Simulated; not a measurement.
# Be2C (Fm-3m): Bi_C, q = 0

How does the lattice of Be2C (Fm-3m) respond to Bi_C at charge 0, and which states lie at the filling edge? The model is a cell of 36 host atoms with 1 C taken out and 1 Bi put in.

Main program and level: unnamed code; plane-wave PAW DFT, LDA; relaxation and single points of a defect supercell.

## Step 1: The starting structure

The cell holds 36 atoms: 24 Be, 11 C and 1 Bi. Cell: a = 6.035 Å, b = 6.035 Å, c = 9.053 Å, α = 60.0°, β = 60.0°, γ = 60.0°. It derives from Be2C (space group Fm-3m). Nearest the centre at fractional (0.500, 0.500, 0.667): Bi36 at 0.00 Å, Be26 at 1.85 Å, Be4 at 1.85 Å, Be7 at 1.85 Å, Be17 at 1.85 Å, Be22 at 1.85 Å, Be35 at 1.85 Å, Be13 at 1.85 Å.

As a file:

```xyz
36
Lattice="0.0000 4.2677 4.2677 4.2677 0.0000 4.2677 6.4016 6.4016 0.0000" Properties=species:S:1:pos:R:3 pbc="T T T"
Be    3.2008    3.2008    3.2008
Be    1.0669    1.0669    1.0669
C     0.0000    0.0000    0.0000
Be    5.3347    5.3347    3.2008
Be    3.2008    3.2008    1.0669
C     2.1339    2.1339    0.0000
Be    7.4685    7.4685    3.2008
Be    5.3347    5.3347    1.0669
C     4.2677    4.2677    0.0000
Be    5.3347    3.2008    5.3347
Be    3.2008    1.0669    3.2008
C     2.1339    0.0000    2.1339
Be    7.4685    5.3347    5.3347
Be    5.3347    3.2008    3.2008
C     4.2677    2.1339    2.1339
Be    9.6024    7.4685    5.3347
Be    7.4685    5.3347    3.2008
C     6.4016    4.2677    2.1339
Be    3.2008    5.3347    5.3347
Be    1.0669    3.2008    3.2008
C     0.0000    2.1339    2.1339
Be    5.3347    7.4685    5.3347
Be    3.2008    5.3347    3.2008
C     2.1339    4.2677    2.1339
Be    7.4685    9.6024    5.3347
Be    5.3347    7.4685    3.2008
C     4.2677    6.4016    2.1339
Be    5.3347    5.3347    7.4685
Be    3.2008    3.2008    5.3347
C     2.1339    2.1339    4.2677
Be    7.4685    7.4685    7.4685
Be    5.3347    5.3347    5.3347
C     4.2677    4.2677    4.2677
Be    9.6024    9.6024    7.4685
Be    7.4685    7.4685    5.3347
Bi    6.4016    6.4016    4.2677
```

The host's dielectric constants go in as inputs: 6.91 for the electrons alone, 13.69 with the ions, computed on the host (DFPT, PBEsol, on the LDA cell), and a cell off the functional's own equilibrium shifts the ionic part.

The cell's shortest repeat is 6.0 Å.

Spin is on, and the cell's moment is fixed at 1 μB.

## Step 2: Geometry, LDA

Each atom starts 0.03 Å or so off its site in a random direction: a symmetric start keeps its symmetry, and would miss off-centre moves and Jahn–Teller distortions. Forces are taken on a 2×2×2 shifted mesh. The electron count is odd, so at least one spin is unpaired; this run locks the moment at 1 μB.

Contents of q0_M1.relax/input.yaml:

```yaml
crystal:
  lattice:
    - [0.0, 2.13386034, 2.13386034]
    - [2.13386034, 0.0, 2.13386034]
    - [2.13386034, 2.13386034, 0.0]
  atoms:
    - { symbol: Be, position: [0.75, 0.75, 0.75] }
    - { symbol: Be, position: [0.25, 0.25, 0.25] }
    - { symbol: C, position: [0.0, 0.0, 0.0] }
  supercell: [2, 2, 3]
  defects: [{ substitution: { at: 35, symbol: Bi } }]
basis:
  ecutwfc: 420
  xc_grid: 2
hamiltonian:
  xc: lda
  pseudopotentials: { kind: paw, paw: { folder: soft_1 }, xc_functional: pbe }
kpoints:
  mp_grid: { grid: [2, 2, 2], shift: [0.5, 0.5, 0.5] }
magnetization:
  spin_polarized: true
  initial_magnetization: 1
  spin_locking: { lock_magnetization: hard }
scf:
  occupations: { method: fixed }
  max_iter: 80
output:
  forces: true
  charged_corrections: { epsilon: 6.91, static_epsilon: 13.69 }
relax:
  f_tol: 0.02
  max_steps: 80
  random_displacement: { amplitude: 0.03, seed: 7128 }
checkpoint:
  write: "../q0_M1.relax.run"
  compress: false
  write_wavefunctions: true
  write_every: 100000
```

On the command line:

```bash
$ dft run input.yaml --threads 4 --pin off --max-ram 15073MiB --backend cpu --events-out ev --progress --plain --runs-dir out
```

Numbers of over 12 decimals in the logs are rounded to 6 here.

Log:

```text
[... repeated set-up lines and file paths are left out, and long positions are rounded to six places ...]
Engine: dft, aarch64-unknown-linux-gnu
Pseudopotentials: kind: paw
Pseudopotential: Be, paw, valence charge 2, recommended cutoff 420 eV (normal), soft_1/Be.paw
Pseudopotential: C, paw, valence charge 4, recommended cutoff 420 eV (normal), soft_1/C.paw
Pseudopotential: Bi, paw, valence charge 15, recommended cutoff 420 eV (normal), soft_1/Bi.paw
Functional definition: SPW92
  exchange = slater_x
  correlation = pw_c
Crystal: 36 atoms, lattice volume = 233.190 Å³
Basis set: ecut = 420 eV, 4543 PW (Γ), exchange–correlation on 90×90×128 points (8 copies of the dense FFT grid, shifted against one another)
Bands: 90, of which v1, the nominal top of the filled ones, is band 54 counted from 1 (53 counted from 0)
Symmetry: 1 space group operations
k-points: 4 of 8 (time reversal used)
Non-local potential: Be, projectors of the file, l = 0: 2, l = 1: 2, l = 2: 1
Non-local potential: C, projectors of the file, l = 0: 2, l = 1: 2, l = 2: 1
Non-local potential: Bi, projectors of the file, l = 0: 2, l = 1: 2, l = 2: 2, l = 3: 1
PAW form: soft (Blöchl's): semilocal exchange-correlation on the pseudo side does not see the compensation charge
PAW frozen core: Be, regenerated for the run's functional, and the local potential with it (the file was generated under x = pbe(κ = 0.804, μ = 0.219515), c = pbe(β = 0.066725))
PAW frozen core: C, regenerated for the run's functional, and the local potential with it (the file was generated under x = pbe(κ = 0.804, μ = 0.219515), c = pbe(β = 0.066725))
PAW frozen core: Bi, regenerated for the run's functional, and the local potential with it (the file was generated under x = pbe(κ = 0.804, μ = 0.219515), c = pbe(β = 0.066725))
PAW one-centre angular grid: Be, 110 points (default); XC on 64 Gauss nodes
PAW one-centre angular grid: C, 110 points (default); XC on 64 Gauss nodes
PAW one-centre angular grid: Bi, 590 points (default); XC on 64 Gauss nodes
Initial density: superposition of atomic densities (chi_scale 0.1, normalization cell, long waves kept (reshape's long-wave potential 0.42 eV rms))
Starting moments: Σ|m| = 1 μB on 36 of 36 sites
Initial wavefunctions: pseudopotential atomic-orbital guess
Functional: x = slater, c = lda
SCF iter   1: F=—  HF=-16873.080819 eV  |F-HF|=—  |Δ(HF+E_count)|=         —  Δρ=4.86e-2 (↑4.74e-2 ↓4.86e-2)  dr2=2.86e1  dr2_m=9.11e-3  M=1.000 μB ∫|m|=1.000 μB  β_m=0.30  ethr=3.10e-3  ⟨swp⟩=7.8  Hψ=3237  notcnv=0  defer=265
preconditioner: auto → Resta (q_TF=auto, 2.396 Å⁻¹)  ε∞=3.8  [insulator: Δε(μ)=0.047 eV  Ē_g=14.236 eV  n_scr=44 (ndim 8)  ℏωp=23.9 eV  f_vac=0.000  ε∞_Penn≈3.8]
spin=Collinear: Resta preconditioning applied to the charge; magnetization (m = ρ↑ − ρ↓) channel mixes plain (no charge-response kernel on spin).
SCF iter   2: F=—  HF=-16867.011829 eV  |F-HF|=—  |Δ(HF+E_count)|=    6.07e0  Δρ=2.82e-2 (↑2.70e-2 ↓2.82e-2)  dr2=9.64e0  dr2_m=4.07e-3  M=1.000 μB ∫|m|=1.000 μB  β_m=0.50  ethr=3.10e-3  ⟨swp⟩=2.4  Hψ=1147  notcnv=0  defer=272
SCF iter   3: F=—  HF=-16864.118026 eV  |F-HF|=—  |Δ(HF+E_count)|=    2.89e0  Δρ=8.05e-3 (↑7.49e-3 ↓8.05e-3)  dr2=5.27e-1  dr2_m=4.18e-4  M=1.000 μB ∫|m|=1.000 μB  β_m=0.71  ethr=3.10e-3  ⟨swp⟩=3.5  Hψ=975  notcnv=0  defer=272
SCF iter   4: F=—  HF=-16863.965745 eV  |F-HF|=—  |Δ(HF+E_count)|=   1.52e-1  Δρ=1.21e-3 (↑1.18e-3 ↓1.21e-3)  dr2=1.48e-2  dr2_m=9.90e-6  M=1.000 μB ∫|m|=1.001 μB  β_m=0.74  ethr=4.93e-4  ⟨swp⟩=4.1  Hψ=1133  notcnv=0  defer=274
SCF iter   5: F=—  HF=-16863.962975 eV  |F-HF|=—  |Δ(HF+E_count)|=   2.77e-3  Δρ=2.86e-4 (↑2.79e-4 ↓2.86e-4)  dr2=6.90e-4  dr2_m=1.35e-6  M=1.000 μB ∫|m|=1.001 μB  β_m=0.86  ethr=1.38e-5  ⟨swp⟩=4.4  Hψ=867  notcnv=0  defer=276
SCF iter   6: F=—  HF=-16863.962982 eV  |F-HF|=—  |Δ(HF+E_count)|=   6.93e-6  Δρ=9.48e-5 (↑9.48e-5 ↓9.36e-5)  dr2=9.67e-5  dr2_m=5.48e-8  M=1.000 μB ∫|m|=1.001 μB  β_m=0.78  ethr=6.45e-7  ⟨swp⟩=2.1  Hψ=978  notcnv=0  defer=276
SCF iter   7: F=-16863.962961 eV  HF=-16863.962963 eV  |F-HF|=1.79e-6  |Δ(HF+E_count)|=   1.94e-5  Δρ=2.18e-5 (↑2.18e-5 ↓2.17e-5)  dr2=3.41e-6  dr2_m=9.93e-9  M=1.000 μB ∫|m|=1.001 μB  ethr=9.35e-9  ⟨swp⟩=4.1  Hψ=2364  notcnv=0
SCF 1 converged in 7 iterations: F = -16863.962961 eV  dr2 = 3.41e-6
  greatest PAW one-centre occupation: 0.989 electrons in one spin orbital (limit 2), on the Bi atom at site 35 (counted from 0), in its partial waves of l = 2
relax step   1: F+E_penalty+E_count = -16863.96296073 eV  Δ(F+E_penalty+E_count) = +0.000e0 eV  max|allowed force component| = 7.261e0 eV/Å  Δτ_max = 0.0000 Å  (7 SCF iters, dr2 threshold 1.00e-5 eV, accepted)
[... the SCF cycles and remarks between the steps are left out from here to the last step ...]
relax step   2: F+E_penalty+E_count = -16873.84176634 eV  Δ(F+E_penalty+E_count) = -9.879e0 eV  max|allowed force component| = 2.635e0 eV/Å  Δτ_max = 0.1969 Å  (6 SCF iters, dr2 threshold 1.00e-4 eV, accepted)
relax step   3: F+E_penalty+E_count = -16875.78607243 eV  Δ(F+E_penalty+E_count) = -1.944e0 eV  max|allowed force component| = 6.228e-1 eV/Å  Δτ_max = 0.2000 Å  (6 SCF iters, dr2 threshold 1.00e-4 eV, accepted)
relax step   4: F+E_penalty+E_count = -16875.88731205 eV  Δ(F+E_penalty+E_count) = -1.012e-1 eV  max|allowed force component| = 1.329e-1 eV/Å  Δτ_max = 0.0420 Å  (5 SCF iters, dr2 threshold 2.42e-5 eV, accepted)
relax step   5: F+E_penalty+E_count = -16875.89342467 eV  Δ(F+E_penalty+E_count) = -6.113e-3 eV  max|allowed force component| = 1.028e-2 eV/Å  Δτ_max = 0.0106 Å  (6 SCF iters, dr2 threshold 1.10e-6 eV, accepted)
iter 1 solved again at ethr=1.40e-12 eV; its pass at ethr=3.10e-3 eV (dr2=1.49e-9 eV) is discarded
SCF iter   1: F=—  HF=-16875.893425 eV  |F-HF|=—  |Δ(HF+E_count)|=         —  Δρ=4.31e-7 (↑4.01e-7 ↓4.31e-7)  dr2=1.51e-9  dr2_m=2.52e-11  M=1.000 μB ∫|m|=1.001 μB  β_m=0.30  ethr=1.40e-12  ⟨swp⟩=2.1  Hψ=2216  notcnv=0  defer=252
SCF iter   2: F=-16875.893425 eV  HF=-16875.893425 eV  |F-HF|=2.07e-10  |Δ(HF+E_count)|=  2.15e-10  Δρ=2.74e-7 (↑2.50e-7 ↓2.74e-7)  dr2=5.12e-10  dr2_m=1.38e-11  M=1.000 μB ∫|m|=1.001 μB  ethr=1.40e-12  ⟨swp⟩=2.0  Hψ=1176  notcnv=0
SCF 6 converged in 2 iterations: F = -16875.893425 eV  dr2 = 5.12e-10
relax step   6: F+E_penalty+E_count = -16875.89342467 eV  Δ(F+E_penalty+E_count) = -4.839e-10 eV  max|allowed force component| = 1.027e-2 eV/Å  Δτ_max = 0.0000 Å  (2 SCF iters, accepted)
NSCF: frozen V_eff on 4 k-points
the band table was solved once a step of the walk had ended and its energy, with any forces and stress, was formed, with the checks that follow a solve (4312 applications of the Hamiltonian). They found nothing against the state; [...]
SCF converged after 2 iterations
Magnetization: 1.0000 μB (54.0000 up, 53.0000 down)
Absolute magnetization: 1.0007 μB (∫|ρ↑−ρ↓|, with the PAW one-centre terms)
Spin contamination: 0.0003 ħ² per cell (⟨S²⟩ above its minimum at these occupations)
Per-site moments (μB) at R_I (Å): [(0.00312252, 0.730879), (0.00487024, 0.749337), (0.019180, 0.734064), [... 33 left out ...]
Free energy (F): -16875.893425 eV
Harris-Foulkes:  -16875.893425 eV  (|F-HF|=2.07e-10)
Internal energy: -16875.893425 eV  (E = F + TS)
E sigma→0 (E₀):  -16875.893425 eV
Fermi energy:    13.562498 (↑ 14.121364, ↓ 12.108707) eV
--- Per-component energies (eV) ---
  E_band       = 344.465910
  E_kinetic    = 1862.564927
  E_local      = -2164.955565  (includes V_loc(G=0)·N_el)
  E_nonlocal   = 781.256628
  E_hartree    = 818.813961
  E_xc         = -1196.576376
  E_vxc        = -1325.503222  (∫ρ·V_xc dr)
  E_paw        = -12690.848600  (= ΣΔE_a)
  E_vpaw       = -446.525311  (= ΣTr[D̂ρ^β])
  E_aug_tail   = 0.000377  (compensation charges beyond the density's cutoff)
  E_ewald      = -4287.562004
  E_core_change = 1.413227  (= ΣΔE_core)
  E_smearing   = -0.000000  (= −TS)
  E_closure    = 0.000000  (closes the sum)
  Σ components = -16875.893425   (vs F -16875.893425, Δ=0.00e0)
--- Forces (eV/Å), atoms counted from 1 ---
  atom   1  Be     0.00325273     0.00465376    -0.00408824
  atom   2  Be     0.00180863     0.00167795     0.00230744
  atom   3  C      0.00029315    -0.00112329     0.00791360
  atom   4  Be    -0.00944406    -0.00997674    -0.00437733
  atom   5  Be     0.00567711     0.00540431    -0.00207654
  atom   6  C      0.00218238    -0.00059778    -0.01025726
  atom   7  Be    -0.00255320    -0.00096180     0.00510530
  atom   8  Be    -0.00328777    -0.00309132     0.00190186
  atom   9  C     -0.00105296     0.00090947     0.00130709
  atom  10  Be    -0.00144112     0.00353854    -0.00043805
  atom  11  Be    -0.00195182     0.00170175     0.00070370
  atom  12  C      0.00936896     0.00162560    -0.00377704
  atom  13  Be    -0.00552580    -0.00018172    -0.00580320
  atom  14  Be    -0.00167035     0.00354584     0.00311415
  atom  15  C     -0.00964692    -0.00238393     0.00573331
  atom  16  Be    -0.00451986     0.00256359    -0.00324963
  atom  17  Be     0.00123705     0.00350287     0.00353552
  atom  18  C      0.00080695     0.00196878     0.00174592
  atom  19  Be     0.00205551    -0.00141260    -0.00086592
  atom  20  Be     0.00260283    -0.00203726     0.00144563
  atom  21  C      0.00233219     0.00958170    -0.00447931
  atom  22  Be    -0.00025936    -0.00431676    -0.00647101
  atom  23  Be     0.00285765    -0.00241056     0.00492878
  atom  24  C     -0.00040613    -0.00984447     0.00387196
  atom  25  Be     0.00311621    -0.00326645    -0.00471441
  atom  26  Be     0.00227367     0.00054511     0.00642695
  atom  27  C     -0.00095610    -0.00116542     0.00175829
  atom  28  Be    -0.00113148    -0.00112830    -0.00343323
  atom  29  Be    -0.00477858    -0.00533538     0.00393169
  atom  30  C      0.00073546     0.00258659    -0.00836607
  atom  31  Be     0.00221241     0.00200468    -0.00195553
  atom  32  Be     0.00330556     0.00258678    -0.00469468
  atom  33  C     -0.00100720    -0.00125021     0.00440489
  atom  34  Be    -0.00532403    -0.00542976     0.00066269
  atom  35  Be     0.01027492     0.00965216     0.00736879
  atom  36  Bi    -0.00143633    -0.00213593     0.00087987
  max |Σ_I F_I| component: 3.10e-7 eV/Å
--- Band table (eV; the first three rows and the last of 8) ---
  k-point 0 ↑: bands = ["-11.0657", "-11.0465", "-11.0455", "-10.8277", [... 82 left out ...] "20.4895", "20.5340", "20.6621", "21.0934"]
  k-point 1 ↑: bands = ["-11.0657", "-11.0465", "-11.0455", "-10.8277", [... 82 left out ...] "20.7905", "20.9496", "21.0139", "21.1064"]
  [... further k-points left out ...]
--- Relaxed structure (6 steps of the walk, 6 accepted, 0 SCFs on fresh bases) ---
  F+E_penalty+E_count = -16875.89342467 eV   max|allowed force component| = 1.027e-2 eV/Å
  atoms:
    - { symbol: Be, position: [0.379524, 0.379205, 0.243248] }
    - { symbol: Be, position: [0.121136, 0.120825, 0.085761] }
    - { symbol: C, position: [-0.001361, -0.001682, 0.001963] }
    - { symbol: Be, position: [0.351879, 0.351555, 0.568842] }
    - { symbol: Be, position: [0.129341, 0.129001, 0.405132] }
    - { symbol: C, position: [0.000588, 0.000233, 0.331491] }
    - { symbol: Be, position: [0.351743, 0.351447, 0.961401] }
    - { symbol: Be, position: [0.117985, 0.117702, 0.761224] }
    - { symbol: C, position: [-0.000466, -0.000723, 0.666766] }
    - { symbol: Be, position: [0.373093, 0.875128, 0.247092] }
    - { symbol: Be, position: [0.123761, 0.625777, 0.086348] }
    - { symbol: C, position: [-0.010334, 0.495925, 0.008752] }
    - { symbol: Be, position: [0.354184, 0.940576, 0.567018] }
    - { symbol: Be, position: [0.126720, 0.632856, 0.409025] }
    - { symbol: C, position: [0.009560, 0.502622, 0.324688] }
    - { symbol: Be, position: [0.366004, 0.872178, 0.924435] }
    - { symbol: Be, position: [0.058417, 0.644633, 0.766430] }
    - { symbol: C, position: [-0.000427, 0.499287, 0.666732] }
    - { symbol: Be, position: [0.875451, 0.372761, 0.247099] }
    - { symbol: Be, position: [0.626104, 0.123439, 0.086341] }
    - { symbol: C, position: [0.496241, -0.010658, 0.008760] }
    - { symbol: Be, position: [0.940898, 0.353919, 0.566977] }
    - { symbol: Be, position: [0.633162, 0.126357, 0.409052] }
    - { symbol: C, position: [0.502974, 0.009216, 0.324688] }
    - { symbol: Be, position: [0.872518, 0.365729, 0.924398] }
    - { symbol: Be, position: [0.644877, 0.058071, 0.766490] }
    - { symbol: C, position: [0.499568, -0.000740, 0.666765] }
    - { symbol: Be, position: [0.878084, 0.877762, 0.247669] }
    - { symbol: Be, position: [0.619709, 0.619369, 0.090198] }
    - { symbol: C, position: [0.500760, 0.500459, 0.003558] }
    - { symbol: Be, position: [0.881168, 0.880874, 0.572275] }
    - { symbol: Be, position: [0.647493, 0.647142, 0.371988] }
    - { symbol: C, position: [0.498469, 0.498122, 0.329878] }
    - { symbol: Be, position: [0.869903, 0.869581, 0.928277] }
    - { symbol: Be, position: [0.647263, 0.646955, 0.764641] }
    - { symbol: Bi, position: [0.499630, 0.499298, 0.666692] }
```

Elapsed: 24 s, on 4 threads of Arm Neoverse V2, shared host; peak memory 0.79 GiB; 91 s of CPU time.

Step by step:

```csv
step,energy less that of the first step (eV),largest force component (eV/Å)
1,0.0000,7.2612
2,-9.8788,2.6352
3,-11.8231,0.6228
4,-11.9244,0.1329
5,-11.9305,0.0103
6,-11.9305,0.0103
```

The atoms that moved most (Å, from the sites as typed, ahead of the random displacement, the mean shift of all atoms taken out):

```csv
atom,dx,dy,dz,length
Be4,-0.190,-0.190,-0.194,0.332
Be35,0.190,0.190,0.193,0.331
Be32,-0.189,-0.189,0.195,0.331
Be7,0.189,0.188,-0.195,0.330
Be22,-0.192,0.178,0.196,0.327
Be13,0.178,-0.192,0.196,0.327
Be26,-0.177,0.192,-0.196,0.327
Be17,0.192,-0.178,-0.196,0.326
```

Final coordinates:

```xyz
36
Lattice="0.0000 4.2677 4.2677 4.2677 0.0000 4.2677 6.4016 6.4016 0.0000" Properties=species:S:1:pos:R:3 pbc="T T T"
Be    3.1755    3.1769    3.2380
Be    1.0647    1.0660    1.0326
C     0.0054    0.0068   -0.0130
Be    5.1418    5.1432    3.0021
Be    3.1440    3.1455    1.1025
C     2.1231    2.1246    0.0035
Be    7.6544    7.6556    3.0010
Be    5.3754    5.3766    1.0058
C     4.2653    4.2664   -0.0051
Be    5.3166    3.1740    5.3271
Be    3.2234    1.0809    3.1988
C     2.1725    0.0119    2.0724
Be    7.6439    5.1414    5.5257
Be    5.3193    3.1592    3.2417
C     4.2236    2.1193    2.1859
Be    9.6401    7.4799    5.2842
Be    7.6575    5.1557    3.0004
C     6.3990    4.2663    2.1290
Be    3.1727    5.3180    5.3270
Be    1.0795    3.2248    3.1988
C     0.0106    2.1739    2.0723
Be    5.1400    7.6450    5.5259
Be    3.1578    5.3207    3.2414
C     2.1178    4.2251    2.1859
Be    7.4784    9.6413    5.2845
Be    5.1546    7.6589    3.0000
C     4.2652    6.4004    2.1289
Be    5.3315    5.3329    7.4935
Be    3.2207    3.2222    5.2880
C     2.1586    2.1599    4.2729
Be    7.4228    7.4240    7.5199
Be    5.1431    5.1446    5.5251
C     4.2376    4.2391    4.2532
Be    9.6536    9.6549    7.4236
Be    7.6559    7.6573    5.5234
Bi    6.3987    6.4002    4.2631
```

The largest force component ends at 0.0103 eV/Å, within the tolerance of 0.02 eV/Å. The energy fell by 11.93 eV, counted from the randomly displaced start.

Neighbours of Bi36 at the end:

```csv
atom,distance (Å)
Be17,2.174
Be26,2.174
Be22,2.175
Be13,2.175
Be32,2.178
Be7,2.178
Be35,2.179
Be4,2.179
```

[end of part 1 of 2]

[Logs are printed without paths, hosts, clocks, repeated set-up lines and the standing remarks that a program may print on its own settings, such as how far it seeks lower states.]

[Hosts, paths, dates, database ids (printed as entryN), source tags and the programs' standing remarks are cut or masked in the printed files.]

[A defect's name tells the site on which it was built; relaxed atoms can leave that site.]

[For some hosts the program warned that the k-mesh of the response run may be too coarse for force constants and the static dielectric constant; such warnings are not shown here.]
